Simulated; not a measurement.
**Lattice dynamics of CsI (Pm-3m)**

Wanted: phonon frequencies of CsI (Pm-3m) and what follows from them.

Main program and level: unnamed code; DFT PBEsol, scalar-relativistic, plane waves, PAW.

This is a report of a sequence of runs, with most program output left out.

## (1) The structure

The structure is cubic, space group Pm-3m (No. 221). The conventional cell has a = 4.567 Å, b = 4.567 Å, c = 4.567 Å, α = 90.00°, β = 90.00°, γ = 90.00°. Cs has 8 I at 3.95 Å nearest. Nearest to I lie 8 Cs at 3.95 Å. Farther neighbours and most contacts between anions are not listed.

## (2) Bringing the structure to rest

Harmonic phonons are second derivatives at a point where the forces vanish, and they are wanted at zero stress, so atoms and cell are relaxed first.

Contents of input.yaml:

```yaml
crystal:
  lattice:
    - [4.5667, 0.0, 0.0]
    - [0.0, 4.5667, 0.0]
    - [0.0, 0.0, 4.5667]
  atoms:
    - { symbol: Cs, position: [0.0, 0.0, 0.0] }
    - { symbol: I, position: [0.5, 0.5, 0.5] }
kpoints:
  mp_grid: { grid: [6, 6, 6] }
hamiltonian:
  xc: pbesol
scf:
  occupations: { method: gaussian, width: 0.02 }
output:
  forces: true
  stress: true
  eigenvalues: true
  write_density: true
  write_potential: true
  elf: true
  volumetric_format: npy
relax:
  adjacent_minimum: "off"
  f_tol: 0.005
  max_steps: 80
  cell: { stress_tol: 0.05 }
```

On the command line:

```
$ dft run input.yaml --threads 4 --pin off --max-ram 7168MiB --backend cpu --events-out ev --progress --plain --runs-dir out
```

It took 2.3 s on 4 threads of Arm Neoverse V2, shared host; peak memory 0.4 GiB; 7.9 s of CPU time.

Step by step:

```csv
step,energy less that of the first step (eV),largest force component (eV/Å),pressure (GPa),volume (Å³)
1,0.0000,0.0000,-0.45,95.24
2,-0.0030,0.0000,-0.32,94.02
3,-0.0056,0.0000,0.03,91.33
4*,-0.0054,0.0000,0.03,91.33
```

Relaxation steps marked * repeat the geometry before them on a plane-wave basis chosen anew for their cell, so energy and pressure can jump there.

The run keeps the 48 symmetry operations that it works with, so distortions that break them were not tested.

```csv
"conventional cell, symmetrised",before,after,change
a (Å),4.567,4.503,-1.4 %
b (Å),4.567,4.503,-1.4 %
c (Å),4.567,4.503,-1.4 %
volume (Å³/atom),47.62,45.66,-4.1 %
```

The relaxed structure:

```xyz
2
Lattice="4.5033 0.0000 0.0000 0.0000 4.5033 0.0000 0.0000 0.0000 4.5033" Properties=species:S:1:pos:R:3 pbc="T T T"
Cs    0.0000    0.0000    0.0000
I     2.2517    2.2517    2.2517
```

Numbers from this step:

```yaml
pressure: 0.03244 GPa
gap_on_the_k_mesh: 3.854 eV
volume_per_atom: 45.66 Å³
direct_gap_on_mesh: 3.932 eV
```

Valence density in the ac plane at fractional y = 0.500, with atoms of I within 0.2 Å of it. It is the smooth field of the valence electrons, not physical close to the nuclei.

Ten steps, logarithmic in the rise over the least value, from '0' (0 e/Å³) to '9' (17 e/Å³), each cell a mean:
```
00000000000000
00000000000000
00001111110000
00011233321000
00012355432100
00123588743100
00124799853100
00123699853100
00013467532100
00012334321100
00001122211000
00000011100000
00000000000000
00000000000000
```
Columns run along a (4.5 Å), rows up along c (4.5 Å). Atoms in or near the plane, at fractional coordinates: I at (0.50, 0.50).

ELF in the ac plane at fractional y = 0.500, with atoms of I within 0.2 Å of it. It is the smooth field of the valence electrons, not physical close to the nuclei.

Values, 14 rows by 14 columns, each cell a mean:
```
0.01 0.01 0.01 0.04 0.07 0.12 0.15 0.15 0.14 0.10 0.06 0.02 0.01 0.01
0.01 0.01 0.04 0.16 0.32 0.45 0.52 0.53 0.50 0.41 0.26 0.10 0.03 0.01
0.01 0.04 0.15 0.44 0.64 0.73 0.75 0.75 0.75 0.70 0.58 0.31 0.10 0.02
0.03 0.11 0.38 0.68 0.76 0.74 0.69 0.68 0.71 0.75 0.75 0.58 0.26 0.06
0.04 0.19 0.55 0.75 0.73 0.65 0.57 0.54 0.60 0.68 0.75 0.70 0.41 0.10
0.05 0.25 0.63 0.75 0.67 0.54 0.32 0.25 0.40 0.60 0.71 0.75 0.50 0.14
0.06 0.28 0.66 0.74 0.64 0.44 0.23 0.33 0.25 0.54 0.68 0.75 0.53 0.15
0.06 0.27 0.65 0.75 0.65 0.49 0.25 0.23 0.32 0.57 0.69 0.75 0.52 0.15
0.05 0.22 0.59 0.76 0.70 0.61 0.49 0.44 0.54 0.65 0.74 0.73 0.45 0.12
0.03 0.14 0.45 0.72 0.76 0.70 0.65 0.64 0.67 0.73 0.76 0.64 0.32 0.07
0.02 0.06 0.25 0.56 0.72 0.76 0.75 0.74 0.75 0.75 0.68 0.44 0.16 0.04
0.01 0.02 0.07 0.25 0.45 0.59 0.65 0.66 0.63 0.55 0.38 0.15 0.04 0.01
0.01 0.01 0.02 0.06 0.14 0.22 0.27 0.28 0.25 0.19 0.11 0.04 0.01 0.01
0.01 0.01 0.01 0.02 0.03 0.05 0.06 0.06 0.05 0.04 0.03 0.01 0.01 0.01
```
Columns run along a (4.5 Å), rows up along c (4.5 Å). Atoms in or near the plane, at fractional coordinates: I at (0.50, 0.50).

Electrostatic potential energy in the ac plane at fractional y = 0.500, with atoms of I within 0.2 Å of it. With pseudopotentials it is smooth inside the atoms' cores, unlike the true potential.

Values in eV, 14 rows by 14 columns, each cell a mean:
```
  8   8   9   9   9  10  10  10  10  10   9   9   8   8
  8   8   9   9   9   9   9   9   9   9   9   9   9   8
  9   9   9   9   9   8   6   6   7   8   9   9   9   9
  9   9   9   8   6   0  -5  -7  -3   3   7   9   9   9
 10  10   9   6  -1 -10 -12 -11 -12  -7   3   8   9  10
 10  10   9   4  -8 -11   2   5  -3 -12  -3   7   9  10
 10  10   8   2 -11  -6   9  10   5 -11  -7   6   9  10
 10  10   9   3 -10  -8   7   9   2 -12  -5   6   9  10
 10  10   9   5  -4 -12  -8  -6 -11 -10   0   8   9  10
  9   9   9   8   4  -4 -10 -11  -8  -1   6   9   9   9
  9   9   9   9   8   5   3   2   4   6   8   9   9   9
  9   9   9   9   9   9   9   8   9   9   9   9   9   9
  8   8   9   9   9  10  10  10  10  10   9   9   8   8
  8   8   9   9   9  10  10  10  10  10   9   9   8   8
```
Columns run along a (4.5 Å; values clipped at the 3rd and 97th percentile), rows up along c (4.5 Å). Atoms in or near the plane, at fractional coordinates: I at (0.50, 0.50).

In this step the volume went from 47.62 to 45.66 Å³/atom.

## (3) Tight relaxation

Phonons need a cell at rest on their own settings, so the relaxation is repeated with tight tolerances on forces and stress, using the mesh and the filling of the phonon run that follows.

input.yaml, the sections that differ from step 2:

```yaml
crystal:
  lattice:
    - [4.5033241225, 0.0, 0.0]
    - [0.0, 4.5033241225, 0.0]
    - [0.0, 0.0, 4.5033241225]
  atoms:
    - { symbol: Cs, position: [0.0, 0.0, 0.0] }
    - { symbol: I, position: [0.5, 0.5, 0.5] }
scf:
  occupations: { method: fixed }
relax:
  adjacent_minimum: "off"
  f_tol: 0.001
  max_steps: 60
  cell: { stress_tol: 0.01 }
# kpoints, hamiltonian, output: as in step 2
```

The job ended after 2.2 s (4 threads; peak memory 0.39 GiB).

Little changed from the start: no atom moved by 0.005 Å and no cell edge by 0.1 %.

This step gave:

| Item | Value |
| --- | --- |
| pressure | 1.70e-5 GPa |
| gap on the k-mesh | 3.845 eV |
| volume per atom | 45.78 Å³ |
| direct gap on mesh | 3.924 eV |

Electrostatic potential energy in the ac plane at fractional y = 0.000, with atoms of Cs within 0.2 Å of it. With pseudopotentials it is smooth inside the atoms' cores, unlike the true potential.

Ten even steps from '0' (-20 eV) to '9' (10 eV), each cell a mean:
```
10037899986101
00158999987300
12478999998631
66789999999876
88899999999988
99999999999999
99999999999999
99999999999999
88999999999998
77889999999887
34688999998753
00268999987410
00047899986200
10037899986101
```
Columns run along a (4.5 Å; values clipped at the 3rd and 97th percentile), rows up along c (4.5 Å). Atoms in or near the plane, at fractional coordinates: Cs at (0.00, 0.00).

Valence density in the ac plane at fractional y = 0.000, with atoms of Cs within 0.2 Å of it. It is the smooth field of the valence electrons, not physical close to the nuclei.

Ten even steps from '0' (0.0 e/Å³) to '9' (1.1 e/Å³), each cell a mean:
```
37951000002795
99831000001599
86410000000257
32100000000012
00000000000000
00000000000000
00000000000000
00000000000000
00000000000000
21000000000011
54210000000135
99620000001489
58941000002697
05952000003893
```
Columns run along a (4.5 Å), rows up along c (4.5 Å). Atoms in or near the plane, at fractional coordinates: Cs at (0.00, 0.00).

ELF in the ac plane at fractional y = 0.000, with atoms of Cs within 0.2 Å of it. It is the smooth field of the valence electrons, not physical close to the nuclei.

Values, 14 rows by 14 columns, each cell a mean:
```
0.10 0.43 0.83 0.87 0.68 0.24 0.02 0.01 0.06 0.42 0.78 0.89 0.72 0.25
0.63 0.78 0.88 0.82 0.53 0.13 0.02 0.01 0.03 0.26 0.66 0.87 0.86 0.72
0.89 0.88 0.85 0.64 0.27 0.04 0.01 0.01 0.02 0.10 0.40 0.76 0.87 0.89
0.81 0.75 0.58 0.26 0.07 0.02 0.02 0.02 0.02 0.03 0.11 0.40 0.66 0.78
0.47 0.37 0.19 0.06 0.02 0.02 0.03 0.03 0.03 0.02 0.03 0.10 0.26 0.42
0.07 0.05 0.02 0.02 0.02 0.03 0.04 0.04 0.04 0.03 0.02 0.02 0.03 0.06
0.01 0.01 0.01 0.02 0.03 0.04 0.04 0.04 0.04 0.03 0.02 0.01 0.01 0.01
0.03 0.02 0.01 0.02 0.02 0.04 0.04 0.04 0.04 0.03 0.02 0.01 0.02 0.02
0.27 0.20 0.09 0.03 0.02 0.03 0.04 0.04 0.03 0.02 0.02 0.04 0.13 0.24
0.72 0.64 0.44 0.16 0.04 0.02 0.02 0.03 0.02 0.02 0.07 0.27 0.53 0.68
0.88 0.86 0.77 0.48 0.16 0.03 0.02 0.02 0.02 0.06 0.26 0.64 0.82 0.87
0.80 0.86 0.88 0.77 0.44 0.09 0.01 0.01 0.02 0.19 0.58 0.85 0.88 0.83
0.28 0.57 0.86 0.86 0.64 0.20 0.02 0.01 0.05 0.37 0.75 0.88 0.78 0.43
0.02 0.28 0.80 0.88 0.72 0.27 0.03 0.01 0.07 0.47 0.81 0.89 0.63 0.10
```
Columns run along a (4.5 Å), rows up along c (4.5 Å). Atoms in or near the plane, at fractional coordinates: Cs at (0.00, 0.00).

The forces vanish by symmetry and the pressure is 0.000 GPa, within the tolerances set. The cell now holds 45.78 Å³/atom.

## (4) Zone-centre response

The zone centre is the only wavevector solved here; it holds the modes that light can see, as far as symmetry allows. The response to a homogeneous field gives the Born charges and the dielectric tensor.

input.yaml, the sections that differ from step 3:

```yaml
crystal:
  lattice:
    - [4.5070987057, 0.0, 0.0]
    - [0.0, 4.5070987057, 0.0]
    - [0.0, 0.0, 4.5070987057]
  atoms:
    - { symbol: Cs, position: [0.0, 0.0, 0.0] }
    - { symbol: I, position: [0.5, 0.5, 0.5] }
output:
  eigenvalues: true
phonons:
  method: dfpt
  dielectric: true
  rigid_motions: translations
# kpoints, hamiltonian, scf: as in step 3
# relax: removed
```

Wall time 10 s (4 threads); peak memory 0.59 GiB; 36 s of CPU time.

Numbers from this step:

```yaml
sum_rule_residual_before_enforcement: 3.56e-5 eV/Å²
miss_of_the_charge_sum_rule: 0.003993 e
estimated_error_of_the_dielectric_tensor: 0.009125
estimated_error_of_the_born_charges: 0.02044 e
point_group: m-3m
highest_optical_mode_at_the_zone_centre_no_lo_to_term: 58.32 cm⁻¹
lowest_optical_zone_centre_mode: 58.32 cm⁻¹
mean_high_frequency_dielectric_constant: 3.497
largest_born_charge_third_of_the_trace: 1.321 e
mean_static_dielectric_constant: 7.746
top_of_the_zone_centre_spectrum_with_the_field: 86.79 cm⁻¹
```

Without the LO-TO term. Patterns of degenerate modes are one choice out of their space. Modes at Γ, with each element's share of the kinetic energy:

```csv
mode,frequency (cm⁻¹),symmetry,Cs %,I %
1,0.0,acoustic,51,49
2,0.0,acoustic,51,49
3,0.0,acoustic,51,49
4,58.3,T1u,49,51
5,58.3,T1u,49,51
6,58.3,T1u,49,51
```

Displacements in mode 4 (58.3 cm⁻¹), the largest set to 1:
```
Cs1  0.00  0.00 -0.95
I2   0.00  0.00  1.00
```

Optical modes at the zone centre, without and with the macroscopic field of the longitudinal modes; each column is sorted by frequency, so a row need not hold one and the same mode. Modes with and without the field, by row:

```csv
rank among optical modes,no field (cm⁻¹),"q along (1, 0, 0) (cm⁻¹)"
1,58.3,58.3
2,58.3,58.3
3,58.3,86.8
```

Born charge (rows field, columns displacement) (e), principal values of the symmetric part by kind of site:

```csv
atom,atoms with these values,low,middle,high,mean
Cs1,1,1.32,1.32,1.32,1.32
I2,1,-1.32,-1.32,-1.32,-1.32
```

In full for I2:

```
-1.32  0.00  0.00
 0.00 -1.32  0.00
 0.00  0.00 -1.32
```

High-frequency dielectric tensor:

```
3.50 0.00 0.00
0.00 3.50 0.00
0.00 0.00 3.50
```

Static dielectric tensor (ions relaxed, fixed cell):

```
7.75 0.00 0.00
0.00 7.75 0.00
0.00 0.00 7.75
```

Transverse modes. Lines of the infrared spectrum (strongest = 100):

```csv
position (cm⁻¹),label,relative intensity
58,T1u,100
```

Before it was imposed, the acoustic sum rule was missed by 3.6e-5 eV/Å² and the charge sum rule by 0.0040 e. Small misses are needed for a sound result but don't prove that mesh and cutoff are converged. The lowest optical mode is real, 58.3 cm⁻¹.

## (5) Outcome

- space group after relaxation (within 0.01 Å): Pm-3m
- volume per atom: 45.8 Å³
- gap on the k-mesh: 3.85 eV
- highest optical mode at the zone centre (no LO-TO term): 58.3 cm⁻¹
- top of the zone-centre spectrum with the field: 86.8 cm⁻¹
- lowest optical zone-centre mode: 58.3 cm⁻¹
- mean high-frequency dielectric constant: 3.50
- mean static dielectric constant: 7.75
- largest Born charge (third of the trace): 1.32 e
- imaginary modes at Γ (the only wavevector solved): none

The structure is stable against zone-centre distortions, since no mode there is imaginary; other wavevectors were not solved, so zone-boundary instabilities are untested. Without the field, the optical modes at Γ form one degenerate level at 58 cm⁻¹. No dispersion was computed. With the macroscopic field of the longitudinal modes the top of the zone-centre spectrum lies at 87 cm⁻¹, against 58 cm⁻¹ without it. Lattice motion raises the mean dielectric constant from 3.497 to 7.746. The strongest infrared line is at 58 cm⁻¹. Spin-orbit coupling is left out, which can matter for the heavy elements here. These are harmonic frequencies at zero temperature: anharmonic shifts, linewidths and thermal expansion are left out.

[Logs are printed without paths, hosts, clocks, repeated set-up lines and the standing remarks that a program may print on its own settings, such as how far it seeks lower states.]

[Hosts, paths, dates, database ids (printed as entryN), source tags and the programs' standing remarks are cut or masked in the printed files.]
